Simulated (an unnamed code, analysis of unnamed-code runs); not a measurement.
# A hop of F in CsCaF3 (Pm-3m), charge +1, part 2 of 2

Aim: the barrier of one jump in CsCaF3 (Pm-3m) at charge +1: V_F hop (3.2 Å). The model is a cell of 60 host atoms with 1 F taken out; F is the atom that moves.

unnamed code; plane-wave PAW DFT, PBEsol; nudged elastic band between two relaxed defect structures at fixed charge in a uniform background.

So far, barrier forward (eV): step 4 (nudged elastic band, charge +1) 0.465.

## (5) Single point at the start point, PBEsol, denser k-mesh

Three single points on a mesh of more k-points (start, top, end) test the sampling. The start is shown; top and end are run alike.

This step: plane-wave PAW DFT, PBEsol; single point of a defect supercell on a structure of the PBEsol path.

qp1.start.mesh/input.yaml

```yaml
crystal:
  lattice:
    - [8.98746481, 4.4937324, 0.0]
    - [-8.98746481, 8.98746481, 0.0]
    - [0.0, 0.0, 8.98746481]
  atoms:
    - { symbol: Cs, position: [0.00019227, 0.00347788, -0.00308049] }
    - { symbol: Cs, position: [0.32969043, 0.33228475, -0.00362176] }
[... 3 atom lines left out ...]
    - { symbol: Ca, position: [0.65444495, 0.40518269, 0.25002388] }
[... 2 atom lines left out ...]
    - { symbol: F, position: [0.84107057, 0.34746323, 0.25000593] }
[... 1 atom line left out ...]
    - { symbol: F, position: [0.49749652, 0.24790596, 0.2500209] }
[... 3 atom lines left out ...]
    - { symbol: F, position: [0.67662842, 0.42713927, 0.00524155] }
[... 14 atom lines left out ...]
    - { symbol: F, position: [0.67660005, 0.42714266, 0.4947677] }
[... 2 atom lines left out ...]
    - { symbol: Cs, position: [0.66094788, 0.66980058, -0.00855462] }
    - { symbol: Ca, position: [0.01258305, 0.76192311, 0.25002155] }
    - { symbol: Ca, position: [0.33351272, 0.58355154, 0.25000284] }
[... 2 atom lines left out ...]
    - { symbol: F, position: [0.51561911, 0.51063972, 0.2499494] }
    - { symbol: F, position: [0.82602797, 0.81972871, 0.2500088] }
[... 1 atom line left out ...]
    - { symbol: F, position: [0.49399649, 0.75235193, 0.25003632] }
[... 5 atom lines left out ...]
    - { symbol: Cs, position: [0.66088954, 0.66981577, 0.50859652] }
[... 11 atom lines left out ...]
    - { symbol: F, position: [0.668092, 0.91673339, 0.50000707] }
total_charge: 1
basis:
  ecutwfc: 420
  xc_grid: 2
hamiltonian:
  xc: pbesol
kpoints:
  mp_grid: { grid: [2, 2, 2], shift: [0.5, 0.5, 0.5] }
scf:
  occupations: { method: fixed }
  max_iter: 100
output:
  forces: true
  eigenvalues: true
checkpoint:
  write: "../qp1.start.mesh.run"
  compress: false
  write_wavefunctions: false
  write_every: 100000
```

The run is started by

```bash
$ dft run input.yaml --threads 32 --pin off --max-ram 84787MiB --backend cuda --events-out ev --progress --plain --runs-dir out --max-vram 78GiB
```

Numbers of over 12 decimals in the logs are rounded to 6 here.

Output:

```text
[...]
Crystal: 59 atoms, lattice volume = 1088.937 Å³
Basis set: ecut = 420 eV, 21293 PW (Γ), exchange–correlation on 144×180×128 points (8 copies of the dense FFT grid, shifted against one another)
Bands: 295, of which v1, the nominal top of the filled ones, is band 236 counted from 1 (235 counted from 0)
[...]
SCF iter   1: F=—  HF=-116682.767588 eV  |F-HF|=—  |Δ(HF+E_count)|=         —  Δρ=6.42e-3  dr2=3.51e-1  ethr=1.77e-3  ⟨swp⟩=5.0  Hψ=3816  notcnv=0  defer=224
[...]
SCF iter   2: F=—  HF=-116682.696009 eV  |F-HF|=—  |Δ(HF+E_count)|=   7.16e-2  Δρ=1.74e-3  dr2=4.14e-2  ethr=7.43e-5  ⟨swp⟩=3.0  Hψ=2250  notcnv=0  defer=228
[...]
automatic band count: iteration 3 solves 273 bands in place of 295: the levels show a gap, and the empty bands left out lie too high to hold charge; the band table lists the bands solved (type scf.n_e [...]
[...]
SCF iter   7: F=—  HF=-116682.701793 eV  |F-HF|=—  |Δ(HF+E_count)|=   6.11e-5  Δρ=1.31e-5  dr2=2.10e-6  ethr=5.56e-9  ⟨swp⟩=2.0  Hψ=2044  notcnv=0  defer=140
SCF iter   8: F=—  HF=-116682.701799 eV  |F-HF|=—  |Δ(HF+E_count)|=   5.59e-6  Δρ=3.62e-6  dr2=1.49e-7  ethr=4.44e-10  ⟨swp⟩=2.0  Hψ=1922  notcnv=0  defer=140
[...]
SCF 1 converged in 9 iterations: F = -116682.701799 eV  dr2 = 6.59e-8
[...]
SCF converged after 9 iterations
[...]
```

Run time: 2.1 s. Hardware: 1 × NVIDIA GB200 with 32 threads of Arm Neoverse V2, shared host; peak memory 1.3 GiB.

This step gave:

| Property | Result |
| --- | --- |
| free energy | -116682.7018 eV |

## (6) Barrier from single points, PBEsol, denser k-mesh

Analysis of the runs above: barrier from PBEsol single points on the PBEsol path.

It gives:

```
barrier forward  : 0.4645 eV
barrier backward : 0.4833 eV
end less start   : -0.01881 eV
```

This gives 0.464 eV against the band's 0.465 eV (backward 0.483 against 0.484 eV). This mesh holds only the band's own point and its sign variants, so it tests the average over those and no finer sampling.

## (7) Single point at the start point, r2SCAN

Three single points with a meta-GGA, at its higher cutoff of 500 eV, show what it does to the barrier on the path found. The start is shown; top and end are run alike.

This step: plane-wave PAW DFT, r2SCAN; single point of a defect supercell on a structure of the PBEsol path.

qp1.start.r2scan/input.yaml, as its differences from qp1.start.mesh/input.yaml of step 5:

```diff
@@ -33,8 +33,8 @@
 basis:
-  ecutwfc: 420
+  ecutwfc: 500
   xc_grid: 2
 hamiltonian:
-  xc: pbesol
+  xc: r2scan
 kpoints:
-  mp_grid: { grid: [2, 2, 2], shift: [0.5, 0.5, 0.5] }
+  mp_grid: { grid: [1, 1, 1], shift: [0.25, 0.25, 0.25] }
 scf:
@@ -46,3 +46,3 @@
 checkpoint:
-  write: "../qp1.start.mesh.run"
+  write: "../qp1.start.r2scan.run"
   compress: false
```

Output:

```text
[...]
Crystal: 59 atoms, lattice volume = 1088.937 Å³
Basis set: ecut = 500 eV, 27587 PW (Γ), exchange–correlation on 150×192×144 points (8 copies of the dense FFT grid, shifted against one another)
Bands: 295, of which v1, the nominal top of the filled ones, is band 236 counted from 1 (235 counted from 0)
[...]
SCF iter   1: F=—  HF=-118555.855338 eV  |F-HF|=—  |Δ(HF+E_count)|=         —  Δρ=1.22e-2  dr2=1.57e0  dr2_τ=1.24e0  ethr=1.77e-3  ⟨swp⟩=5.0  Hψ=946  notcnv=0  defer=57
[...]
SCF iter   2: F=—  HF=-118556.892934 eV  |F-HF|=—  |Δ(HF+E_count)|=    1.04e0  Δρ=4.27e-3  dr2=1.08e-1  dr2_τ=2.97e-2  ethr=3.33e-4  ⟨swp⟩=2.0  Hψ=568  notcnv=0  defer=57
[...]
SCF iter   7: F=—  HF=-118556.885342 eV  |F-HF|=—  |Δ(HF+E_count)|=   1.91e-3  Δρ=1.49e-5  dr2=2.33e-6  dr2_τ=2.34e-7  ethr=1.33e-8  ⟨swp⟩=2.0  Hψ=498  notcnv=0  defer=35
SCF iter   8: F=—  HF=-118556.885345 eV  |F-HF|=—  |Δ(HF+E_count)|=   3.77e-6  Δρ=3.27e-6  dr2=1.11e-7  dr2_τ=1.52e-8  ethr=4.94e-10  ⟨swp⟩=2.0  Hψ=463  notcnv=0  defer=35
[...]
SCF 1 converged in 9 iterations: F = -118556.885346 eV  dr2 = 7.21e-9
[...]
SCF converged after 9 iterations
[...]
--- Band table (eV) ---
[...]
```

Elapsed: 1.7 s, on 1 × NVIDIA GB200 with 32 threads; peak memory 1.5 GiB; 4.2 s of CPU time.

This step gave:

```yaml
free_energy: -118556.8853 eV
```

## (8) Barrier from single points, r2SCAN

Analysis of the runs above: barrier from r2SCAN single points on the PBEsol path.

It gives:

```
barrier forward  : 0.5915 eV
barrier backward : 0.6064 eV
end less start   : -0.01499 eV
```

This gives 0.591 eV against the band's 0.465 eV.

## (9) Single point at the top of the path, PBEsol

A single point at the top of the band gives the levels near the gap and the populations there.

This step: plane-wave PAW DFT, PBEsol; single point of a defect supercell on a structure of the PBEsol path.

qp1.top.probe/input.yaml

```yaml
crystal:
  lattice:
    - [8.98746481, 4.4937324, 0.0]
    - [-8.98746481, 8.98746481, 0.0]
    - [0.0, 0.0, 8.98746481]
  atoms:
    - { symbol: Cs, position: [-0.00099464, 0.00264399, -0.00151534] }
    - { symbol: Cs, position: [0.33105893, 0.32828411, -0.00784455] }
[... 3 atom lines left out ...]
    - { symbol: Ca, position: [0.66954024, 0.40213803, 0.25009464] }
[... 2 atom lines left out ...]
    - { symbol: F, position: [0.85702179, 0.35143127, 0.24970944] }
[... 1 atom line left out ...]
    - { symbol: F, position: [0.489224, 0.2535011, 0.2496284] }
[... 3 atom lines left out ...]
    - { symbol: F, position: [0.66917025, 0.40922573, 0.00151824] }
[... 14 atom lines left out ...]
    - { symbol: F, position: [0.66914261, 0.4090286, 0.49839297] }
[... 2 atom lines left out ...]
    - { symbol: Cs, position: [0.66569472, 0.67422981, -0.01568605] }
    - { symbol: Ca, position: [0.00110197, 0.75958666, 0.24995193] }
    - { symbol: Ca, position: [0.32216338, 0.59182246, 0.2499271] }
[... 2 atom lines left out ...]
    - { symbol: F, position: [0.66169726, 0.56695812, 0.25020929] }
    - { symbol: F, position: [0.8345306, 0.83699789, 0.24996003] }
[... 1 atom line left out ...]
    - { symbol: F, position: [0.48874961, 0.75448918, 0.2499447] }
[... 5 atom lines left out ...]
    - { symbol: Cs, position: [0.66556634, 0.67459158, 0.51575591] }
[... 11 atom lines left out ...]
    - { symbol: F, position: [0.66622367, 0.91831519, 0.50029237] }
total_charge: 1
basis:
  ecutwfc: 420
  xc_grid: 2
hamiltonian:
  xc: pbesol
kpoints:
  mp_grid: { grid: [1, 1, 1], shift: [0.25, 0.25, 0.25] }
scf:
  occupations: { method: fixed }
  max_iter: 100
output:
  forces: true
  eigenvalues: true
  eigenstates: { localisation: true }
  populations: true
  write_density: true
  write_potential: true
  volumetric_format: npy
  elf: true
checkpoint:
  write: "../qp1.top.probe.run"
  compress: false
  write_wavefunctions: false
  write_every: 100000
```

Output:

```text
[...]
Crystal: 59 atoms, lattice volume = 1088.937 Å³
Basis set: ecut = 420 eV, 21293 PW (Γ), exchange–correlation on 144×180×128 points (8 copies of the dense FFT grid, shifted against one another)
Bands: 295, of which v1, the nominal top of the filled ones, is band 236 counted from 1 (235 counted from 0)
[...]
k-points: 1
[...]
SCF iter   1: F=—  HF=-116682.315035 eV  |F-HF|=—  |Δ(HF+E_count)|=         —  Δρ=6.50e-3  dr2=3.12e-1  ethr=1.77e-3  ⟨swp⟩=5.0  Hψ=946  notcnv=0  defer=57
[...]
SCF iter   2: F=—  HF=-116682.245696 eV  |F-HF|=—  |Δ(HF+E_count)|=   6.93e-2  Δρ=1.72e-3  dr2=1.99e-2  ethr=6.60e-5  ⟨swp⟩=3.0  Hψ=563  notcnv=0  defer=57
[...]
SCF iter   8: F=—  HF=-116682.243929 eV  |F-HF|=—  |Δ(HF+E_count)|=   1.64e-6  Δρ=4.30e-6  dr2=1.48e-7  ethr=2.12e-11  ⟨swp⟩=21.0  Hψ=3063  notcnv=0
SCF iter   9: F=-116682.243929 eV  HF=-116682.243929 eV  |F-HF|=3.70e-8  |Δ(HF+E_count)|=   6.73e-8  Δρ=2.91e-6  dr2=5.56e-8  ethr=2.12e-11  ⟨swp⟩=11.0  Hψ=2853  notcnv=0
SCF 1 converged in 9 iterations: F = -116682.243929 eV  dr2 = 5.56e-8
[...]
SCF converged after 9 iterations
[...]
--- Band table (eV) ---
[...]
--- Löwdin populations: 59 sites ---
[...]
spilling = 0.008295 (of n_electrons = 472.000000)
[...]
```

Wall time 2.3 s (1 × NVIDIA GB200 with 32 threads); peak memory 1.5 GiB.

This step gave:

```
free energy : -116682.2439 eV
```

States next to the filling edge at the first k-point, on the run's own zero (eigenstates.tsv). The participation number counts the atoms that a state is spread over, of 59; bands count from 0.

```csv
spin,band,energy (eV),occupation,participation,largest share on,share
both,230,2.622,2.00,18.6,F26,0.12
both,231,2.635,2.00,18.4,F12,0.11
both,232,2.649,2.00,14.9,F12,0.18
both,233,2.657,2.00,15.6,F12,0.13
both,234,2.682,2.00,11.7,F38,0.23
both,235,2.950,2.00,2.4,F38,0.63
both,236,9.663,0.00,17.1,F38,0.15
both,237,10.179,0.00,16.5,F38,0.15
both,238,10.639,0.00,48.8,F11,0.03
both,239,10.957,0.00,41.3,Ca34,0.05
both,240,11.089,0.00,20.7,Ca35,0.13
```

Under PBEsol at one point at (¼, ¼, ¼), the highest filled state is spread over 2 of 59 atoms, and the lowest empty one, 6.71 eV above it, is spread over 17 of 59 atoms.

The distance between the highest filled and the lowest empty level goes from 6.39 eV at the start to 6.71 eV at the top.

## (10) Results

```json
{
 "barrier forward": "0.47 eV",
 "barrier backward": "0.48 eV",
 "end less start": "-0.02 eV",
 "hop length": "2.84 Å",
 "band iterations, as the log counts them": "6",
 "barrier from single points, PBEsol, denser k-mesh": "0.46 eV",
 "barrier from single points, r2SCAN": "0.59 eV"
}
```

In words: The top of the band lies 0.47 eV above the start and 0.48 eV above the end. With an assumed prefactor of 1e13 per second it gives one hop a second along this one path at about 180 K; whether such hops link up through the crystal wasn't checked. At the top F38 stands 2.12 Å from its nearest Ca, 0.10 Å closer than at the start. Across functionals on this path (PBEsol 0.465 and r2SCAN 0.591 eV) the forward values spread by 0.126 eV. The order of the top as a saddle was not checked for all atoms, so a bent path could be lower. No image-charge correction is applied; it largely cancels along a path if the charge stays localised alike. What this leaves open: one k-point off the zone centre stands for the whole zone; periodic copies of the defect are only 9.0 Å apart; spin–orbit coupling, which can matter with heavy atoms, is left out.

[Logs are printed without paths, hosts, clocks, repeated set-up lines and the standing remarks that a program may print on its own settings, such as how far it seeks lower states.]

[Hosts, paths, dates, database ids (printed as entryN), source tags and the programs' standing remarks are cut or masked in the printed files.]
